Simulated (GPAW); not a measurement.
## Energy-loss spectra of InSb3 at finite momentum

What would EELS show for InSb3 at finite q?

Main program and level: GPAW 26.7.0; DFT, PBE, plane-wave PAW (GPAW data sets), scalar-relativistic, RPA, finite momentum transfer.

Report form: the programs' logs are mostly left out.

## Step 1: Set-up

Symmetry: Fm-3m, No. 225, cubic system. The conventional cell has a = 7.589 Å, b = 7.589 Å, c = 7.589 Å, α = 90.00°, β = 90.00°, γ = 90.00°. Sb has 8 Sb at 3.29 Å nearest. Sb has 4 In at 3.29 Å and 4 Sb at 3.29 Å nearest. Nearest to In lie 8 Sb at 3.29 Å. Farther neighbours are not listed.

## Step 2: Ground state

The self-consistent density comes first; it also tells whether there is a gap, which decides the occupations and the need for a Drude term.

This step: DFT, PBE, plane-wave PAW (GPAW data sets), scalar-relativistic, ground state (GPAW 26.7.0).

Input file gs.py:

```python
from ase import Atoms
from ase.dft.bandgap import bandgap
from gpaw import GPAW, PW, FermiDirac

atoms = Atoms(['Sb', 'Sb', 'Sb', 'In'],
              cell=[[0.000000000000, 3.794555000000, 3.794555000000],
                    [3.794555000000, 0.000000000000, 3.794555000000],
                    [3.794555000000, 3.794555000000, 0.000000000000]],
              scaled_positions=[[0.500000000000, 0.500000000000, 0.500000000000],
                                [0.750000000000, 0.750000000000, 0.750000000000],
                                [0.250000000000, 0.250000000000, 0.250000000000],
                                [0.000000000000, 0.000000000000, 0.000000000000]],
              pbc=[True, True, True])
atoms.calc = GPAW(mode=PW(400), xc='PBE', kpts={'size': (5, 5, 5), 'gamma': True},
                  occupations=FermiDirac(0.05), maxiter=150, txt='gs.txt')
print('energy (eV)', atoms.get_potential_energy())
print('Fermi level (eV)', atoms.calc.get_fermi_level())
print('valence electrons', atoms.calc.get_number_of_electrons())
print('gap (eV)', bandgap(atoms.calc, output=None)[0])
print('direct gap (eV)', bandgap(atoms.calc, direct=True, output=None)[0])
atoms.calc.write('gs.gpw')
```

Started as:

```console
$ OMP_NUM_THREADS=1 python gs.py
```

It took 14 s on 1 thread of Intel Xeon Platinum 8259CL at 2.50GHz (Skylake/Cascade Lake), shared host; peak memory 0.17 GiB.

This step gave:

- energy: -14.87 eV
- Fermi energy: 7.259 eV
- electrons: 58

There are states at the Fermi level within the smearing, so the occupations stay smeared.

## Step 3: Bands for the response

At the fixed density, many empty bands are solved on the mesh of the response, since the spectrum sums over them.

This step: DFT, PBE, plane-wave PAW (GPAW data sets), scalar-relativistic, bands at fixed density (GPAW 26.7.0).

Input file nscf.py:

```python
from ase.dft.bandgap import bandgap
from gpaw import GPAW, FermiDirac

calc = GPAW('gs.gpw').fixed_density(kpts={'size': (8, 8, 8), 'gamma': True}, nbands=86, convergence={'bands': 80},
                                    occupations=FermiDirac(0.05), txt='nscf.txt')
print('gap (eV)', bandgap(calc, output=None)[0])
print('direct gap (eV)', bandgap(calc, direct=True, output=None)[0])
print('top band over the Fermi level (eV)', min(calc.get_eigenvalues(kpt=k)[79] for k in range(len(calc.get_ibz_k_points()))) - calc.get_fermi_level())
calc.write('full.gpw', mode='all')
```

Started as:

```console
$ OMP_NUM_THREADS=1 python nscf.py
```

It took 2.7 min on 1 thread; peak memory 0.26 GiB.

## Step 4: Loss at finite momentum

At finite momentum transfer the loss function −Im 1/ε shows plasmons and single-particle transitions.

This step: DFT, PBE, plane-wave PAW (GPAW data sets), scalar-relativistic, RPA, finite momentum transfer (GPAW 26.7.0).

Input file eels.py:

```python
import numpy as np
from gpaw.response.df import DielectricFunction

df = DielectricFunction('full.gpw', frequencies={'type': 'nonlinear', 'domega0': 0.03, 'omega2': 8},
                        ecut=30,
                        eta=0.15,
                        nbands=80,
                        txt='df.txt')
for i, q_c in enumerate([[0.0000000000, 0.1250000000, 0.0000000000], [0.0000000000, 0.2500000000, 0.0000000000], [0.0000000000, 0.3750000000, 0.0000000000], [0.0000000000, 0.5000000000, 0.0000000000]]):
    df.get_eels_spectrum(xc='RPA', q_c=np.array(q_c), filename=f'eels_{i}.csv')
```

Started as:

```console
$ OMP_NUM_THREADS=1 python eels.py
```

Run time: 2.6 min. Hardware: 1 thread; peak memory 0.3 GiB.

Read-outs, printed or worked out from the files:

* centre of weight of the strongest loss peak in the window: 14.87 eV

The momentum lies along (0.58, -0.58, 0.58); shown as far as the bands summed reach, 26 eV; sum at mesh points, not converged in k. Loss function −Im 1/ε(q,E) against energy loss; read off at these points:

```tsv
energy loss (eV)	q = 0.18 Å⁻¹	q = 0.36 Å⁻¹	q = 0.54 Å⁻¹	q = 0.72 Å⁻¹
0.0	0	0	0	0
1.0	0.00766	0.0128	0.0180	0.0199
2.0	0.0142	0.0299	0.0387	0.0510
3.0	0.0292	0.0335	0.0579	0.0705
4.0	0.0401	0.0641	0.0714	0.0888
5.0	0.0743	0.0681	0.104	0.113
6.0	0.0779	0.0993	0.117	0.137
7.0	0.102	0.103	0.155	0.219
8.0	0.175	0.176	0.212	0.221
9.0	0.248	0.288	0.273	0.334
10.0	0.486	0.427	0.317	0.333
11.0	0.826	0.596	0.419	0.275
12.0	1.34	0.976	0.593	0.337
13.0	2.08	1.45	0.860	0.453
14.0	2.44	2.27	1.57	0.839
15.0	3.07	2.73	2.32	1.31
15.1	3.16	2.88	2.50	1.36
15.5	2.97	3.28	3.00	1.72
16.0	2.64	2.89	2.63	1.78
16.5	2.22	2.83	3.29	2.44
17.0	1.58	1.81	2.38	2.83
17.2	1.42	1.54	2.15	2.89
18.0	0.908	1.06	1.61	2.72
19.0	0.995	1.20	1.48	1.89
19.2	1.15	1.36	1.50	1.80
20.0	1.07	1.01	1.13	1.63
21.0	0.416	0.478	0.535	0.702
22.0	0.294	0.324	0.337	0.454
23.0	0.284	0.288	0.305	0.373
24.0	0.248	0.241	0.259	0.300
25.0	0.201	0.199	0.209	0.247
26.0	0.170	0.180	0.183	0.208
```

The loss function −Im 1/ε(q,E) (q = 0.18 Å⁻¹) has its highest peak at 15.1 eV.

## Step 5: Outcome

```yaml
centre_of_weight_of_the_strongest_loss_peak_in_the_window: 14.9 eV
```

**Reading.** At q = 0.18 Å⁻¹ the loss function has distinct maxima near 14.6 eV, 15.1 eV and 19.2 eV. Loss at finite momentum: the centre of weight of the main loss peak, taken over the points above half height, moves from 14.9 eV at q = 0.18 Å⁻¹ to 17.5 eV at 0.72 Å⁻¹. Heights and fine structure depend on the k-mesh and the broadening typed. Spin-orbit coupling is left out although heavy atoms are present. The window ends at 26 eV, and stronger loss can lie above it. 

[Machine, clock and banner lines and Python warnings are left out of the logs.]

[Logs are printed without paths, hosts, clocks, repeated set-up lines and the standing remarks that a program may print on its own settings, such as how far it seeks lower states.]

[Hosts, paths, dates, database ids (printed as entryN), source tags and the programs' standing remarks are cut or masked in the printed files.]
